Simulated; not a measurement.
# MoPO5: parallel and opposed starts

Aim: find out whether MoPO5 carries moments, and which collinear order costs least.

Main program and level: unnamed code; PBE with U = 2 eV on Mo d; plane-wave spin-polarised DFT, collinear, default PAW files, self-consistent single point.

### Step 1. The structure

The structure is tetragonal, space group P4/n (No. 85). The conventional cell has a = 6.206 Å, b = 6.206 Å, c = 4.214 Å, α = 90.00°, β = 90.00°, γ = 90.00°. Mo has 5 O at 1.68 to 1.98 Å nearest. Nearest to P lie 4 O at 1.53 Å. O has 1 P at 1.53 Å and 1 Mo at 1.98 Å nearest. Nearest to O lie 1 Mo at 1.68 Å. Farther neighbours and most contacts between anions are not listed.

### Step 2. Order 1, typed as ferro ++

The density is converged from the given moments; the state reached depends on that start.

All moments start parallel, the simplest order.

input.yaml reads:

```yaml
crystal:
  lattice:
    - [6.20613052, 0.0, 0.0]
    - [0.0, 6.20613052, 0.0]
    - [0.0, 0.0, 4.21419894]
  atoms:
    - { symbol: Mo, position: [0.0, 0.5, 0.80537264], spin: 2.0 }
    - { symbol: Mo, position: [0.5, 0.0, 0.19462736], spin: 2.0 }
    - { symbol: P, position: [0.5, 0.5, 0.5] }
    - { symbol: P, position: [0.0, 0.0, 0.5] }
    - { symbol: O, position: [0.69291318, 0.55586234, 0.70942399] }
    - { symbol: O, position: [0.05586234, 0.80708682, 0.70942399] }
    - { symbol: O, position: [0.94413766, 0.19291318, 0.70942399] }
    - { symbol: O, position: [0.30708682, 0.44413766, 0.70942399] }
    - { symbol: O, position: [0.5, 0.0, 0.79686134] }
    - { symbol: O, position: [0.0, 0.5, 0.20313866] }
    - { symbol: O, position: [0.19291318, 0.05586234, 0.29057601] }
    - { symbol: O, position: [0.55586234, 0.30708682, 0.29057601] }
    - { symbol: O, position: [0.44413766, 0.69291318, 0.29057601] }
    - { symbol: O, position: [0.80708682, 0.94413766, 0.29057601] }
magnetization:
  spin_polarized: true
kpoints:
  mp_grid: { grid: [6, 6, 6] }
hamiltonian:
  xc: pbe
  hubbard: { sites: [{ species: Mo, l: d, u_eff: 2.0 }] }
scf:
  occupations: { method: fermi_dirac, width: 0.1 }
checkpoint:
  write: ground.run
  compress: false
  write_wavefunctions: false
  write_every: 100000
```

The run is started by

```console
$ dft run input.yaml --threads 4 --pin off --max-ram 15360MiB --backend cpu --events-out ev --progress --plain --runs-dir out
```

Numbers of over 12 decimals in the logs are rounded to 6 here.

The log of the run:

```text
Mo: projections on atomic orbitals take those of the free atom [Ar 3d10] 4s2 4p6 4d5 5s1, of charge +0.00 (hamiltonian.pseudopotentials.projection_atoms); the dataset's partial waves leave at most 6.0e-6 of an orbital's norm unspanned inside its sphere
P: projections on atomic orbitals take those of the free atom [Ne] 3s2 3p3, of charge +0.00 (hamiltonian.pseudopotentials.projection_atoms); the dataset's partial waves leave at most 1.0e-7 of an orbital's norm unspanned inside its sphere
O: projections on atomic orbitals take those of the free atom [He] 2s2 2p4, of charge +0.00 (hamiltonian.pseudopotentials.projection_atoms); the dataset's partial waves leave at most 1.9e-8 of an orbital's norm unspanned inside its sphere
Engine: dft, aarch64-unknown-linux-gnu
Pseudopotentials: kind: paw
Pseudopotential: Mo, paw, valence charge 14, recommended cutoff 420 eV (normal), Mo.paw
Pseudopotential: P, paw, valence charge 5, recommended cutoff 420 eV (normal), P.paw
Pseudopotential: O, paw, valence charge 6, recommended cutoff 420 eV (normal), O.paw
Functional definition: PBE
  parameter kappa = 0.804
  parameter beta = 0.066725
  exchange = pbe_x(kappa = kappa, mu = beta*pi^2/3)
  correlation = pbe_c(beta = beta)
Crystal: 14 atoms, lattice volume = 162.314 Å³
Basis set: ecut = 420 eV, 3179 PW (Γ)
Bands: 65, of which v1, the nominal top of the filled ones, is band 49 counted from 1 (48 counted from 0)
Symmetry: 8 space group operations
Space group: P4/n (ITA 85), of the structure as read, at distance tolerance 5.5e-5 Å
Magnetic group: BNS 85.59 (UNI 719), of the structure as read, at distance tolerance 5.5e-5 Å
k-points: 44 of 216
Non-local potential: Mo, projectors of the file, l = 0: 3, l = 1: 2, l = 2: 2, l = 3: 1
Non-local potential: P, projectors of the file, l = 0: 2, l = 1: 2, l = 2: 2
Non-local potential: O, projectors of the file, l = 0: 2, l = 1: 2, l = 2: 1
PAW form: soft (Blöchl's): semilocal exchange-correlation on the pseudo side does not see the compensation charge
PAW one-centre angular grid: Mo, 590 points (default); XC on 64 Gauss nodes
PAW one-centre angular grid: P, 110 points (default); XC on 64 Gauss nodes
PAW one-centre angular grid: O, 110 points (default); XC on 64 Gauss nodes
Initial density: superposition of atomic densities (chi_scale 0.1, normalization cell, long waves kept (reshape's long-wave potential 0.01 eV rms))
Starting moments: Σ|m| = 4 μB on 2 of 14 sites
Initial wavefunctions: pseudopotential atomic-orbital guess
Functional: x = pbe(κ = 0.804, μ = 0.219515), c = pbe(β = 0.066725)
SCF iter   1: F=—  HF=-17105.398854 eV  |F-HF|=—  |Δ(HF+E_count)|=         —  Δρ=9.28e-2 (↑9.28e-2 ↓7.62e-2)  dr2=4.03e1  dr2_m=1.76e0  M=2.000 μB ∫|m|=2.644 μB  β_m=0.30  ethr=3.10e-3  ⟨swp⟩=7.6  Hψ=26205  notcnv=0  defer=104
preconditioner: auto → Resta (q_TF=auto, 2.508 Å⁻¹)  ε∞=3.9  [insulator: Δε(μ)=0.630 eV  Ē_g=15.621 eV  σ=0.100 eV  W_gap=0.91  n_scr=38 (ndim 8)  ℏωp=26.4 eV  f_vac=0.000  D(μ)=0.43/eV (n_scr^D=0)  ε∞_Penn≈3.9]
spin=Collinear: Resta preconditioning applied to the charge; magnetization (m = ρ↑ − ρ↓) channel mixes plain (no charge-response kernel on spin).
SCF iter   2: F=—  HF=-17097.577049 eV  |F-HF|=—  |Δ(HF+E_count)|=    7.82e0  Δρ=4.52e-2 (↑4.52e-2 ↓3.62e-2)  dr2=6.48e0  dr2_m=8.21e-1  M=2.000 μB ∫|m|=2.788 μB  β_m=0.30  ethr=3.10e-3  ⟨swp⟩=3.4  Hψ=12358  notcnv=0  defer=419
SCF iter   3: F=—  HF=-17096.695528 eV  |F-HF|=—  |Δ(HF+E_count)|=   8.82e-1  Δρ=2.48e-2 (↑2.42e-2 ↓2.48e-2)  dr2=8.26e-1  dr2_m=3.99e-1  M=2.000 μB ∫|m|=2.759 μB  β_m=0.30  ethr=3.10e-3  ⟨swp⟩=3.2  Hψ=10390  notcnv=0  defer=477
SCF iter   4: F=—  HF=-17096.836291 eV  |F-HF|=—  |Δ(HF+E_count)|=   1.41e-1  Δρ=1.53e-2 (↑1.53e-2 ↓1.49e-2)  dr2=2.52e-1  dr2_m=2.20e-1  M=2.000 μB ∫|m|=2.656 μB  β_m=0.30  ethr=8.43e-4  ⟨swp⟩=2.6  Hψ=7569  notcnv=0  defer=508
SCF iter   5: F=—  HF=-17096.953092 eV  |F-HF|=—  |Δ(HF+E_count)|=   1.17e-1  Δρ=1.08e-2 (↑7.99e-3 ↓1.08e-2)  dr2=8.03e-2  dr2_m=1.17e-1  M=2.000 μB ∫|m|=2.612 μB  β_m=0.30  ethr=2.57e-4  ⟨swp⟩=2.3  Hψ=9049  notcnv=0  defer=508
SCF iter   6: F=—  HF=-17096.993964 eV  |F-HF|=—  |Δ(HF+E_count)|=   4.09e-2  Δρ=6.95e-3 (↑6.68e-3 ↓6.95e-3)  dr2=4.57e-3  dr2_m=6.72e-2  M=2.000 μB ∫|m|=2.552 μB  β_m=0.30  ethr=8.20e-5  ⟨swp⟩=2.8  Hψ=9504  notcnv=0  defer=509
SCF iter   7: F=—  HF=-17097.028321 eV  |F-HF|=—  |Δ(HF+E_count)|=   3.44e-2  Δρ=5.21e-3 (↑4.99e-3 ↓5.21e-3)  dr2=1.09e-3  dr2_m=3.83e-2  M=2.000 μB ∫|m|=2.509 μB  β_m=0.30  ethr=4.67e-6  ⟨swp⟩=2.1  Hψ=9582  notcnv=0  defer=509
Mixer restart at iter 7: flushing history
spin-set hold released at iteration 7 (site moments contracting): the magnetisation degrees of freedom join the quasi-Newton model from the next iteration; the mixer history was flushed
SCF iter   8: F=—  HF=-17097.045937 eV  |F-HF|=—  |Δ(HF+E_count)|=   1.76e-2  Δρ=3.93e-3 (↑3.93e-3 ↓3.83e-3)  dr2=4.32e-4  dr2_m=2.23e-2  M=2.000 μB ∫|m|=2.474 μB  β_m=0.65  ethr=1.11e-6  ⟨swp⟩=2.0  Hψ=9769  notcnv=0  defer=509
SCF iter   9: F=—  HF=-17097.071550 eV  |F-HF|=—  |Δ(HF+E_count)|=   2.56e-2  Δρ=1.48e-3 (↑3.10e-4 ↓1.48e-3)  dr2=4.12e-3  dr2_m=7.64e-4  M=2.000 μB ∫|m|=2.355 μB  β_m=0.59  ethr=4.40e-7  ⟨swp⟩=3.1  Hψ=13755  notcnv=0  defer=509
[...]
SCF 1 converged in 15 iterations: F = -17097.071620 eV  dr2 = 1.42e-9
  greatest PAW one-centre occupation: 0.999 electrons in one spin orbital (limit 2), on the Mo atom at site 1 (counted from 0), in its partial waves of l = 0
Symmetry: 4 space group operations
k-points: 80 of 216
Initial density: read from a saved state, or passed on in memory by an earlier SCF of this step, an earlier step, the calling program or the single point that the run made first
Starting moments: Σ|m| = 4 μB on 2 of 14 sites; this step starts from the density that it was given
[...]
preconditioner: auto → Resta (q_TF=auto, 2.508 Å⁻¹)  ε∞=4.5  [insulator: Δε(μ)=0.745 eV  Ē_g=14.072 eV  σ=0.100 eV  W_gap=0.95  n_scr=38 (ndim 8)  ℏωp=26.4 eV  f_vac=0.044  D(μ)=0.09/eV (n_scr^D=0)  ε∞_Penn≈4.5]
spin=Collinear: Resta preconditioning applied to the charge; magnetization (m = ρ↑ − ρ↓) channel mixes plain (no charge-response kernel on spin).
SCF iter   2: F=—  HF=-17097.072403 eV  |F-HF|=—  |Δ(HF+E_count)|=         —  Δρ=8.34e-4 (↑7.98e-4 ↓8.34e-4)  dr2=3.92e-3  dr2_m=3.74e-6  M=2.000 μB ∫|m|=2.302 μB  ethr=1.02e-6  ⟨swp⟩=1.1  Hψ=36318  notcnv=0
SCF iter   3: F=—  HF=-17097.071627 eV  |F-HF|=—  |Δ(HF+E_count)|=   7.76e-4  Δρ=9.46e-5 (↑9.46e-5 ↓7.19e-5)  dr2=3.77e-5  dr2_m=5.36e-7  M=2.000 μB ∫|m|=2.305 μB  ethr=1.02e-6  ⟨swp⟩=1.0  Hψ=21442  notcnv=0
SCF iter   4: F=—  HF=-17097.071620 eV  |F-HF|=—  |Δ(HF+E_count)|=   6.83e-6  Δρ=9.46e-6 (↑5.02e-6 ↓9.46e-6)  dr2=1.35e-7  dr2_m=4.44e-8  M=2.000 μB ∫|m|=2.305 μB  ethr=3.84e-8  ⟨swp⟩=1.0  Hψ=21440  notcnv=0
SCF iter   5: F=-17097.071620 eV  HF=-17097.071620 eV  |F-HF|=1.31e-9  |Δ(HF+E_count)|=   9.25e-9  Δρ=9.92e-7 (↑9.92e-7 ↓6.74e-7)  dr2=1.88e-9  dr2_m=3.61e-10  M=2.000 μB ∫|m|=2.306 μB  ethr=1.02e-10  ⟨swp⟩=1.1  Hψ=27223  notcnv=0
SCF iter   6: F=-17097.071620 eV  HF=-17097.071620 eV  |F-HF|=1.24e-9  |Δ(HF+E_count)|=  9.46e-11  Δρ=9.85e-7 (↑9.85e-7 ↓6.70e-7)  dr2=1.81e-9  dr2_m=3.70e-10  M=2.000 μB ∫|m|=2.306 μB  ethr=1.92e-12  ⟨swp⟩=1.3  Hψ=37131  notcnv=0
SCF 2 converged in 6 iterations: F = -17097.071620 eV  dr2 = 1.81e-9
SCF iter   1: F=—  HF=-17094.290677 eV  |F-HF|=—  |Δ(HF+E_count)|=         —  Δρ=1.89e-2 (↑1.89e-2 ↓5.07e-6)  dr2=2.92e-1  dr2_m=1.33e-1  M=1.999 μB ∫|m|=2.328 μB  ethr=1.02e-6  ⟨swp⟩=1.1  Hψ=46485  notcnv=0
preconditioner: auto → Kerker (q_TF=auto, 2.508 Å⁻¹)  [metal: Δε(μ)=0.002 eV  Ē_g=14.001 eV  σ=0.100 eV  W_gap=0.00  n_scr=38 (ndim 8)  ℏωp=26.4 eV  f_vac=0.044  D(μ)=5.89/eV (n_scr^D=46)]
spin=Collinear: Kerker preconditioning applied to the charge; magnetization (m = ρ↑ − ρ↓) channel mixes plain (no charge-response kernel on spin).
SCF iter   2: F=—  HF=-17097.075264 eV  |F-HF|=—  |Δ(HF+E_count)|=         —  Δρ=1.83e-3 (↑1.83e-3 ↓1.19e-3)  dr2=1.93e-2  dr2_m=4.44e-4  M=2.000 μB ∫|m|=2.338 μB  ethr=1.02e-6  ⟨swp⟩=1.1  Hψ=21217  notcnv=0
preconditioner: auto → Resta (q_TF=auto, 2.508 Å⁻¹)  ε∞=4.5  [insulator: Δε(μ)=1.423 eV  Ē_g=14.120 eV  σ=0.100 eV  W_gap=1.00  n_scr=38 (ndim 8)  ℏωp=26.4 eV  f_vac=0.044  D(μ)=0.00/eV (n_scr^D=0)  ε∞_Penn≈4.5]
spin=Collinear: Resta preconditioning applied to the charge; magnetization (m = ρ↑ − ρ↓) channel mixes plain (no charge-response kernel on spin).
SCF iter   3: F=—  HF=-17097.071619 eV  |F-HF|=—  |Δ(HF+E_count)|=   3.64e-3  Δρ=6.34e-5 (↑6.34e-5 ↓3.12e-5)  dr2=7.29e-6  dr2_m=2.03e-6  M=2.000 μB ∫|m|=2.307 μB  ethr=1.02e-6  ⟨swp⟩=1.2  Hψ=12882  notcnv=0
SCF iter   4: F=-17097.071620 eV  HF=-17097.071620 eV  |F-HF|=7.55e-9  |Δ(HF+E_count)|=   5.00e-7  Δρ=2.26e-6 (↑2.26e-6 ↓9.79e-7)  dr2=1.27e-8  dr2_m=1.75e-9  M=2.000 μB ∫|m|=2.306 μB  ethr=1.02e-10  ⟨swp⟩=2.4  Hψ=16501  notcnv=0
SCF iter   5: F=-17097.071620 eV  HF=-17097.071620 eV  |F-HF|=7.73e-9  |Δ(HF+E_count)|=  1.56e-10  Δρ=2.28e-6 (↑2.28e-6 ↓9.87e-7)  dr2=1.29e-8  dr2_m=1.78e-9  M=2.000 μB ∫|m|=2.306 μB  ethr=1.29e-11  ⟨swp⟩=1.5  Hψ=20538  notcnv=0
SCF 3 converged in 5 iterations: F = -17097.071620 eV  dr2 = 1.29e-8
an SCF from another whole filling of 2 corrected shells (4 electrons), with 4 of the crystal's symmetry operations given up (80 k-points in place of 44), reached no lower state that the run goes on to. This is no proof of a minimum. Whole fillings of corrected shells: 2 of 2 tried, 0 with no close
SCF converged after 15 iterations
Magnetization: 2.0000 μB (50.0000 up, 48.0000 down)
Absolute magnetization: 2.3117 μB (∫|ρ↑−ρ↓|, with the PAW one-centre terms)
Spin contamination: 0.0104 ħ² per cell (⟨S²⟩ above its minimum at these occupations)
Per-site moments (μB) at R_I (Å): [(0.399296, 0.691459), (0.399296, 0.691459), (0.00563021, 0.629990), (0.00563021, 0.629990), (0.019726, 0.629990), (0.019726, 0.629990), (0.019726, 0.629990), (0.019726, 0.629990), (-0.049518, 0.691459), (-0.049518, 0.691459), (0.019726, 0.629990), (0.019726, 0.629990), (0.019726, 0.629990), (0.019726, 0.629990)]
Free energy (F): -17097.071620 eV
Harris-Foulkes:  -17097.071620 eV  (|F-HF|=5.53e-10)
Internal energy: -17097.071184 eV  (E = F + TS)
E sigma→0 (E₀):  -17097.071402 eV
Entropy (-TS):   -0.000436 eV (-0.031 meV/atom)
Fermi energy:    8.636551 eV
--- Per-component energies (eV) ---
  E_band       = -627.313416
  E_kinetic    = 2803.014354
  E_local      = -6806.676089  (includes V_loc(G=0)·N_el)
  E_nonlocal   = 825.007243
  E_hartree    = 2367.896574
  E_xc         = -1228.041032
  E_vxc        = -1520.915525  (∫ρ·V_xc dr)
  E_hubbard    = 4.039117  (on-site DFT+U / exact-exchange correction)
  E_vhub       = 0.036608  (the Hubbard potential's part of the band-sum identity)
  E_paw        = -9125.217245  (= ΣΔE_a)
  E_vpaw       = -663.600712  (= ΣTr[D̂ρ^β])
  E_aug_tail   = 0.024885  (compensation charges beyond the density's cutoff)
  E_ewald      = -5937.118990
  E_smearing   = -0.000436  (= −TS)
  E_closure    = -0.000000  (closes the sum)
  Σ components = -17097.071620   (vs F -17097.071620, Δ=0.00e0)
Occupation matrices written to <dir>
```

It took 5.8 min on 4 threads of Arm Neoverse V1, shared host; peak memory 4.1 GiB; 22 min of CPU time.

The column dr2 measures how far the density is from self-consistency, as an energy; F and HF (Harris–Foulkes) agree once it is small.

Site moment by atom:

| atom | site moment (μB) |
| --- | --- |
| Mo1 | 0.399 |
| Mo2 | 0.399 |
| P3 | 0.006 |
| P4 | 0.006 |
| O5 | 0.020 |
| O6 | 0.020 |
| O7 | 0.020 |
| O8 | 0.020 |
| O9 | -0.050 |
| O10 | -0.050 |
| O11 | 0.020 |
| O12 | 0.020 |
| O13 | 0.020 |
| O14 | 0.020 |

The run ends ferromagnetic, with moments up to 0.399 μB.

(Part 1 of 2 ends here.)

[Logs and program files are shortened in this print: banners, set-up blocks, solver, clock and traceback lines can be left out without a mark of their own.]

[Logs are printed without paths, hosts, clocks, repeated set-up lines and the standing remarks that a program may print on its own settings, such as how far it seeks lower states.]

[Hosts, paths, dates, database ids (printed as entryN), source tags and the programs' standing remarks are cut or masked in the printed files.]

[Where a cell is said to come from a database of computed structures, the database is the Materials Project.]
